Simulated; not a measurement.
# Cl_O (+1) in a 40-atom cell of Ca3Ti4PbO12 (Pm), part 2 of 2

Wanted: the geometry of Cl_O at charge +1 in Ca3Ti4PbO12 (Pm), and the states that it brings. We take a cell of 40 host atoms with 1 O taken out and 1 Cl put in.

Plane-wave PAW DFT, PBEsol; relaxation and single points of a defect supercell at fixed charge in a uniform background.

So far: Set-up; Relaxing the atoms, PBEsol.

**2. Relaxing the atoms, PBEsol (continued)**

Level of this step: plane-wave PAW DFT, PBEsol; relaxation of all atoms of a defect supercell at fixed charge in a uniform background; PAW set soft_1.

Relaxation path:

```csv
step,energy less that of the first step (eV),largest force component (eV/Å)
1,0.0000,17.7896
2,-3.9395,4.9862
3,-4.6914,1.7572
4,-4.9858,0.5856
5,-4.9691,0.6084
6,-5.0986,0.1498
7,-5.1187,0.1475
8,-5.1342,0.1433
9,-5.1591,0.2764
10,-5.3091,0.2296
11,-5.2624,0.6544
12,-5.3904,0.1221
13,-5.4048,0.2059
14,-5.2948,0.5094
15,-5.4126,0.2190
16,-5.3780,0.2034
17,-5.4250,0.1268
18,-5.4274,0.0607
19,-5.4280,0.0576
20,-5.4306,0.0191
21,-5.4306,0.0193
```

Relaxation steps 5, 11, 14, 16 were tried and not accepted.

The atoms that moved most (Å, from the sites as typed, ahead of the random displacement, the mean shift of all atoms taken out):

```csv
atom,dx,dy,dz,length
Ca5,-0.337,-0.056,-0.689,0.769
Cl24,0.269,-0.003,-0.457,0.530
O33,-0.059,0.483,-0.012,0.487
O22,-0.164,0.009,0.382,0.416
O29,0.039,-0.366,0.062,0.374
Ti9,0.025,-0.312,0.172,0.357
O21,-0.197,-0.016,0.290,0.351
O26,0.101,-0.318,0.097,0.347
```

The relaxed structure:

```xyz
40
Lattice="-0.0112 7.6570 5.4730 5.4052 0.0000 5.4820 5.4163 7.6570 0.0091" Properties=species:S:1:pos:R:3 pbc="T T T"
Ca    5.6712    3.8085    8.4117
Ca    5.6647   11.5775    8.3423
Ca    7.9240    7.6796    5.5624
Ca    2.5069    7.6963    5.5397
Ca    5.1653    7.6830    2.2867
Ca    5.3685    7.8049    8.3105
Ti    2.7699    2.0044    2.8710
Ti    8.1948    9.6693    8.3290
Ti    5.3878    5.5742    5.7657
Ti    5.4057   13.5062    5.5333
Ti    2.8086    5.7879    2.8736
Ti    8.1832   13.4971    8.3949
Ti    5.4016    1.9438    5.5718
Ti    5.3784    9.7712    5.7168
Pb    2.7163    3.8881    5.5267
Pb    8.2050   11.5346   10.9716
O     2.5326    3.7913    2.3905
O     7.9372   11.4468    7.9052
O     5.4578    3.7642    6.0246
O     5.4328   11.5392    5.9771
O     2.8926    7.6149    3.0772
O     2.9146    7.6397    8.6420
O    10.7469    7.6284    5.1488
Cl    5.2843    7.6274    4.7769
O     9.2743    9.2293    6.5841
O     3.8847    9.2072    6.6250
O     4.2204    5.3084    3.8668
O     9.6503   12.9646    9.3352
O     6.8754    5.5067    4.2324
O     1.4040    5.5525    4.1438
O     1.2346    1.5173    1.3833
O     6.6236    9.1894    6.8897
O     6.9029    9.7426    4.2004
O     6.8464    9.5713    9.6193
O     6.5196    6.1556    6.9894
O     6.5710   13.6825    6.9475
O     3.7694    5.9637    1.0687
O     3.7760    5.9858    6.5685
O     4.3438    2.2219    3.8012
O     4.2846    9.9110    3.8470
```

The largest force component ends at 0.0193 eV/Å, within the tolerance of 0.02 eV/Å. The energy fell by 5.43 eV, counted from the randomly displaced start.

Neighbours of Cl24 at the end:

```csv
atom,distance (Å)
Ti9,2.281
Ti14,2.343
Ca5,2.494
O40,2.661
O29,2.707
O27,2.709
O33,2.725
Ca3,2.755
O26,2.805
```

**3. Single point**

The relaxed structure is kept and the sampling changed to a 2×2×2 shifted mesh. This run also reports how far each state near the gap is spread.

The sampling is now a 2×2×2 shifted mesh.

Input file qp1.point/input.yaml:

```yaml
crystal:
  checkpoint: "../qp1.relax.run"
  host: checkpoint
total_charge: 1
basis:
  ecutwfc: 420
  xc_grid: 2
hamiltonian:
  xc: pbesol
  pseudopotentials: { kind: paw, paw: { folder: soft_1 }, xc_functional: pbe }
kpoints:
  mp_grid: { grid: [2, 2, 2], shift: [0.5, 0.5, 0.5] }
scf:
  occupations: { method: fermi_dirac, width: 0.01 }
  max_iter: 80
output:
  forces: true
  eigenvalues: true
  charged_corrections:
    epsilon: [[6.64, 0.0, -0.05], [0.0, 6.66, 0.0], [-0.05, 0.0, 6.44]]
    static_epsilon: [[118.58, 0.0, -10.13], [0.0, 269.38, 0.0], [-10.13, 0.0, 91.75]]
    defect_position: [0.512094, 0.443412, 0.484779]
  eigenstates: { localisation: true }
  populations: true
  band_densities: [{ bands: [v1, v1] }, { bands: [c1, c1] }]
  write_density: true
  write_potential: true
  volumetric_format: npy
checkpoint:
  read: "../qp1.relax.run"
  write: "../qp1.point.run"
  compress: false
  write_wavefunctions: false
  write_every: 100000
```

On the command line:

```
$ dft run input.yaml --threads 4 --pin off --max-ram 15073MiB --backend cpu --events-out ev --progress --plain --runs-dir out
```

Numbers of over 12 decimals in the logs are rounded to 6 here.

The log of the run:

```text
[...]
crystal.checkpoint: the structure is that of <dir>, a `relax` run, at its step 21: its result, under pbesol at a charge of 1 e; 40 atoms read, 0 with a starting moment; crystal.structure_sha256 for this input is
[...]
Crystal: 40 atoms, lattice volume = 453.965 Å³
Basis set: ecut = 420 eV, 8881 PW (Γ), exchange–correlation on 128×108×128 points (8 copies of the dense FFT grid, shifted against one another)
Bands: 204, of which v1, the nominal top of the filled ones, is band 164 counted from 1 (163 counted from 0)
Symmetry: 1 space group operations
[...]
k-points: 4 of 8 (time reversal used)
[...]
SCF iter   7: F=-68097.745842 eV  HF=-68097.745842 eV  |F-HF|=1.96e-9  |Δ(HF+E_count)|=   3.86e-9  Δρ=1.65e-6  dr2=1.14e-8  ethr=3.05e-11  ⟨swp⟩=12.8  Hψ=5675  notcnv=0
SCF 1 converged in 7 iterations: F = -68097.745842 eV  dr2 = 1.14e-8
[...]
SCF converged after 7 iterations
Free energy (F): -68097.745842 eV
[...]
Internal energy: -68097.745842 eV  (E = F + TS)
E sigma→0 (E₀):  -68097.745842 eV
Fermi energy:    11.236550 eV
[...]
--- Forces (eV/Å), atoms counted from 1 ---
  atom   1  Ca     0.01162033    -0.03521122    -0.06740405
  atom   2  Ca     0.01398114    -0.01756748    -0.02872317
  [... 1 atom left out ...]
  atom   4  Ca    -0.01194464    -0.01298590    -0.07970401
  [... 4 atoms left out ...]
  atom   9  Ti    -0.21840852     0.03058437    -0.85886414
  [... 4 atoms left out ...]
  atom  14  Ti     0.09094018    -0.68652676    -0.82014493
  [... 9 atoms left out ...]
  atom  24  Cl     0.03532267     0.14446472     0.00332731
  [... 1 atom left out ...]
  atom  26  O      0.11592674     0.37721724     0.41974148
  atom  27  O      0.05499824     0.07914531     0.41285490
  [... 4 atoms left out ...]
  atom  32  O     -0.07298165     0.15892755     0.36429022
  [... 2 atoms left out ...]
  atom  35  O      0.11582924    -0.10064360     0.30660846
  [... 2 atoms left out ...]
  atom  38  O      0.26975930    -0.09264164     0.46612928
  [... 1 atom left out ...]
  atom  40  O     -0.12740133     0.18811929     0.28105400
  max |Σ_I F_I| component: 6.05e-5 eV/Å
[...]
F Makov-Payne    = n/a  (the rows are of the electrons' constant alone; dft place-levels tells what screens the charge)
[...]
--- Band table (eV) ---
[...]
[... further k-points left out ...]
--- Löwdin populations: 40 sites ---
  site symbol       q [e]
     0     Ca      8.2745
     1     Ca      8.2761
  [... 1 atom left out ...]
     3     Ca      8.2836
  [... 4 atoms left out ...]
     8     Ti     10.8210
  [... 4 atoms left out ...]
    13     Ti     10.8264
  [... 9 atoms left out ...]
    23     Cl      7.2863
  [... 1 atom left out ...]
    25      O      6.8032
    26      O      6.7770
  [... 4 atoms left out ...]
    31      O      6.8257
  [... 2 atoms left out ...]
    34      O      6.7800
  [... 2 atoms left out ...]
    37      O      6.7742
  [... 1 atom left out ...]
    39      O      6.7875
  spilling = 0.007260 (of n_electrons = 328.000000)
--- Band densities, each state counted as filled ---
  window                                       electrons  max residual (eV)  cut levels
  bands: [v1, v1]                               2.000000             2.8e-9           0
  bands: [c1, c1]                               2.000000             4.2e-4           0
```

It took 22 s on 4 threads of Arm Neoverse V2, shared host; peak memory 2 GiB; 83 s of CPU time.

In the SCF lines HF is the Harris–Foulkes energy and dr2 the Hartree energy of the density residual, in eV; the loop may stop once dr2 is under the threshold and the program's other checks hold. Hψ counts applications of the Hamiltonian.

Under PBEsol at a 2×2×2 shifted mesh the largest force component on this structure is 0.86 eV/Å, so it isn't at rest in these settings.

From eigenstates.tsv, first k-point; energies on the run's zero. The participation number counts the atoms that a state is spread over, of 40; bands count from 0.

```csv
spin,band,energy (eV),occupation,participation,largest share on,share
both,158,9.243,2.00,20.3,O29,0.08
both,159,9.276,2.00,17.9,O34,0.10
both,160,9.300,2.00,19.5,O27,0.13
both,161,9.444,2.00,20.1,O34,0.09
both,162,9.853,2.00,15.8,O33,0.13
both,163,10.051,2.00,16.6,Pb16,0.13
both,164,12.387,0.00,10.4,Ti13,0.21
both,165,12.701,0.00,7.7,Ti13,0.29
both,166,12.848,0.00,11.7,Ti9,0.17
both,167,13.014,0.00,11.8,Ti13,0.18
both,168,13.059,0.00,12.7,Ti10,0.15
```

Under PBEsol at the first k-point of a 2×2×2 shifted mesh, the highest filled state is spread over 17 of 40 atoms, and the lowest empty one, 2.34 eV above it, is spread over 10 of 40 atoms.

Valence electrons by atom (Löwdin), nearest atoms first, with the excess over far atoms of the same element, which can also hold differences between inequivalent host sites (the log counts sites from 0):

```csv
atom,distance from the centre (Å),electrons,excess
Cl24,0.53,7.286,-
Ti9,2.16,10.821,0.080
Ti14,2.22,10.826,0.085
O26,2.38,6.803,0.000
O38,2.45,6.774,-0.029
Ca4,2.53,8.284,0.008
O35,2.74,6.780,-0.023
O40,2.77,6.787,-0.015
```

Smooth density of the highest filled band in the ac plane at fractional y = 0.443, through the centre, with atoms of Ti and Pb and Cl and O within 0.45 Å of it.

Values in units of 1e-2 Å⁻³, 13 rows by 16 columns, each cell a mean:
```
 0.1  0.1  0.1  0.2  0.5  3.8  2.5  1.3  1.9  2.1  1.8  0.3  0.0  0.1  0.1  0.0
 0.0  0.0  0.0  0.1  0.7  3.3  6.7  1.4  0.6  1.4  1.1  0.3  0.0  0.0  0.1  0.1
 0.0  0.1  0.0  0.0  0.1  1.0  1.6  0.6  0.1  0.1  0.1  0.1  0.1  0.0  0.1  0.1
 0.0  0.1  0.2  0.0  0.1  0.2  0.2  0.2  0.1  0.1  0.1  0.3  0.4  0.1  0.0  0.0
 0.0  0.0  0.2  0.1  0.1  0.8  1.0  0.2  0.2  0.4  0.2  0.1  0.2  0.2  0.1  0.0
 0.0  0.0  0.0  0.1  0.0  0.4  1.1  0.5  0.3  0.1  0.2  0.1  0.0  0.0  0.0  0.0
 0.0  0.0  0.0  0.2  0.5  0.2  0.3  0.7  0.8  0.3  0.1  0.1  0.0  0.0  0.0  0.0
 0.0  0.0  0.1  0.4  1.5  1.1  0.2  0.2  0.5  0.3  0.1  0.1  0.5  0.2  0.0  0.0
 0.0  0.0  0.0  0.2  2.1  2.0  0.2  0.0  0.1  0.1  0.0  0.1  0.8  2.3  0.5  0.0
 0.1  0.1  0.1  0.0  0.1  0.4  0.2  0.0  0.1  0.1  0.1  0.1  0.1  0.6  0.7  0.2
 0.2  0.6  0.2  0.2  0.2  0.6  1.1  0.8  0.2  0.3  0.4  0.1  0.1  0.0  0.1  0.1
 0.2  0.4  0.9  0.7  0.2  0.8  3.4  3.5  2.2  0.6  0.3  0.2  0.0  0.0  0.0  0.1
 0.3  0.1  0.3  0.5  0.7  0.4  1.7  2.8 -0.3  2.3  0.6  0.1  0.0  0.0  0.0  0.1
```
Columns run along a (9.4 Å), rows up along c (9.4 Å). Atoms in or near the plane, at fractional coordinates: Ti at (0.14, 0.13), Ti at (0.66, 0.61), Pb at (0.51, 0.00), Cl at (0.44, 0.55), O at (0.31, 0.38), O at (0.38, 0.89).

Smooth density of the lowest empty band in the ac plane at fractional y = 0.443, through the centre, with atoms of Ti and Pb and Cl and O within 0.45 Å of it.

Ten steps, logarithmic in the rise over the least value, from '_' (0.000 Å⁻³) to '@' (0.065 Å⁻³), each cell a mean:
```
____..----==::..__________________........__..::::..
..____..::::....::::..______________............::::
::..____________::==--..______________....::::..::::
::::..__________..::--::..______________..::::::__..
........__________........__..______________::::::__
____......__________..............____________......
______..................::------::..____________....
____________..::::::....::==****++--::..____________
______________..::----::::--++####**++--::..____....
..______________..----::::----==####**++==::..__....
..________________..::::::--::::++####**++--::..__..
....__________......::::::::::::--++**====--::....__
____________....::::::::::::......::----::::::....__
__________..::::::::::::::::..______..............__
__________..------::::::::::..__________....________
......______..----::..........__________......______
..::::..______..::..______....____________........__
..::----::..__________________..::::..________....::
==--==++==--..________________::--==--..________..--
**%%######++::..________________--====--..______..--
++%%@@@@%%**==::..________________::----::..____..::
--++##@@@@**==::......____......______..::..____..::
::--++##%%**::::..__................______....____..
..::--==****--..______..__..............____......__
```
Columns run along a (9.4 Å), rows up along c (9.4 Å). Atoms in or near the plane, at fractional coordinates: Ti at (0.14, 0.13), Ti at (0.66, 0.61), Pb at (0.51, 0.00), Cl at (0.44, 0.55), O at (0.31, 0.38), O at (0.38, 0.89).

Electrostatic potential energy in the ac plane at fractional y = 0.443, through the centre, with atoms of Ti and Pb and Cl and O within 0.45 Å of it. With pseudopotentials it is smooth inside the atoms' cores, unlike the true potential.

Ten even steps from '0' (-30 eV) to '9' (15 eV), each cell a mean:
```
99998887789730002799999999
99999997336984102689998999
99999999412798655789997689
99999999842499988899998668
99999999997689999999999878
99999999999998889999999999
99999999999997656899999999
99999999877887422589999888
79999999622478410148998766
47899999720027730015898753
03799999840002763003789852
11589999983000587534689874
53578878998511489877889987
87778832699876689998889999
99889941159999999999658999
99999983138999999999734899
99999999657999999999975799
87899999999999999999998898
54478999999999999999999998
51025899988889999899999998
72001589986457899889999999
85100279984101589999999999
98520158986100058999999999
98874458998300005899999999
```
Columns run along a (9.4 Å; values clipped at the 3rd and 97th percentile), rows up along c (9.4 Å). Atoms in or near the plane, at fractional coordinates: Ti at (0.14, 0.13), Ti at (0.66, 0.61), Pb at (0.51, 0.00), Cl at (0.44, 0.55), O at (0.31, 0.38), O at (0.38, 0.89).

**4. A series in k-mesh**

Input file qp1.s0/input.yaml:

```yaml
crystal:
  checkpoint: "../qp1.relax.run"
  host: checkpoint
total_charge: 1
basis:
  ecutwfc: 420
  xc_grid: 2
hamiltonian:
  xc: pbesol
  pseudopotentials: { kind: paw, paw: { folder: soft_1 }, xc_functional: pbe }
kpoints:
  mp_grid: { grid: [1, 1, 1] }
scf:
  occupations: { method: fixed }
  max_iter: 80
output:
  forces: true
  eigenvalues: true
  charged_corrections:
    epsilon: [[6.64, 0.0, -0.05], [0.0, 6.66, 0.0], [-0.05, 0.0, 6.44]]
    static_epsilon: [[118.58, 0.0, -10.13], [0.0, 269.38, 0.0], [-10.13, 0.0, 91.75]]
    defect_position: [0.512094, 0.443412, 0.484779]
checkpoint:
  read: "../qp1.relax.run"
  write: "../qp1.s0.run"
  compress: false
  write_wavefunctions: false
  write_every: 100000
```

Single points on the same structure, on Arm Neoverse V2, shared host:

```csv
setting,threads,energy less the last (eV),largest force (eV/Å),SCF cycles,time,peak memory (GiB)
1x1x1 Gamma,4,0.3374,0.019,2,1.8 s,0.65
1x1x1 quarter point,4,-0.0120,0.507,7,5.8 s,0.89
1x1x1 zone corner,4,-0.3301,0.954,7,3 s,0.85
2x2x2 Gamma,4,-0.0020,0.838,7,15 s,2.2
3x3x3 Gamma,4,0.0000,0.845,7,56 s,2.6
```

**5. Outcome**

```json
{"charge": "+1", "total moment": "none, the run has no spin polarisation", "energy gained in the first finished relaxation of this state as set up": "5.43 eV, from the randomly displaced start", "largest displacement from the ideal sites": "0.77 Å", "neighbours of Cl24": "Ti 2.28, Ti 2.34, Ca 2.49, O 2.66, O 2.71, O 2.71, O 2.73, Ca 2.75 Å", "move of Cl24 off its site": "0.53 Å", "highest filled state at the first k-point": "spread over 17 of 40 atoms", "lowest empty state at the first k-point": "2.34 eV above it, spread over 10 of 40 atoms"}
```

In words: At charge +1 the cell relaxes by 5.43 eV from its start (a figure that depends in part on that start) in its first finished relaxation; after the last one (PBEsol) atoms stand up to 0.77 Å from the ideal sites; at the first k-point the highest filled state is spread over 17 of 40 atoms and the lowest empty one lies 2.34 eV above it. The energy fell by 5.431 eV from the randomly displaced start; against the sites as typed, Ca5 ends farthest off, by 0.77 Å, once the mean shift is taken out. Atoms in the farther half of the cell moved by 0.11 Å (median): the host may distort by itself, the coarse k-points may move its atoms, or the cell is too small for the defect's strain, so these moves and energies may not be those of an isolated defect. Limits: the images are only 7.7 Å apart; the static dielectric constant is over ten times the electronic one, which points to a soft mode and may be far too large; PBEsol makes the gap too small and tends to spread out bound carriers; spin–orbit coupling, which can matter with heavy atoms, is left out; force components of up to 0.86 eV/Å remain in a run at the final settings.

[Logs are printed without paths, hosts, clocks, repeated set-up lines and the standing remarks that a program may print on its own settings, such as how far it seeks lower states.]

[Hosts, paths, dates, database ids (printed as entryN), source tags and the programs' standing remarks are cut or masked in the printed files.]

[A defect's name tells the site on which it was built; relaxed atoms can leave that site.]

[For some hosts the program warned that the k-mesh of the response run may be too coarse for force constants and the static dielectric constant; such warnings are not shown here.]
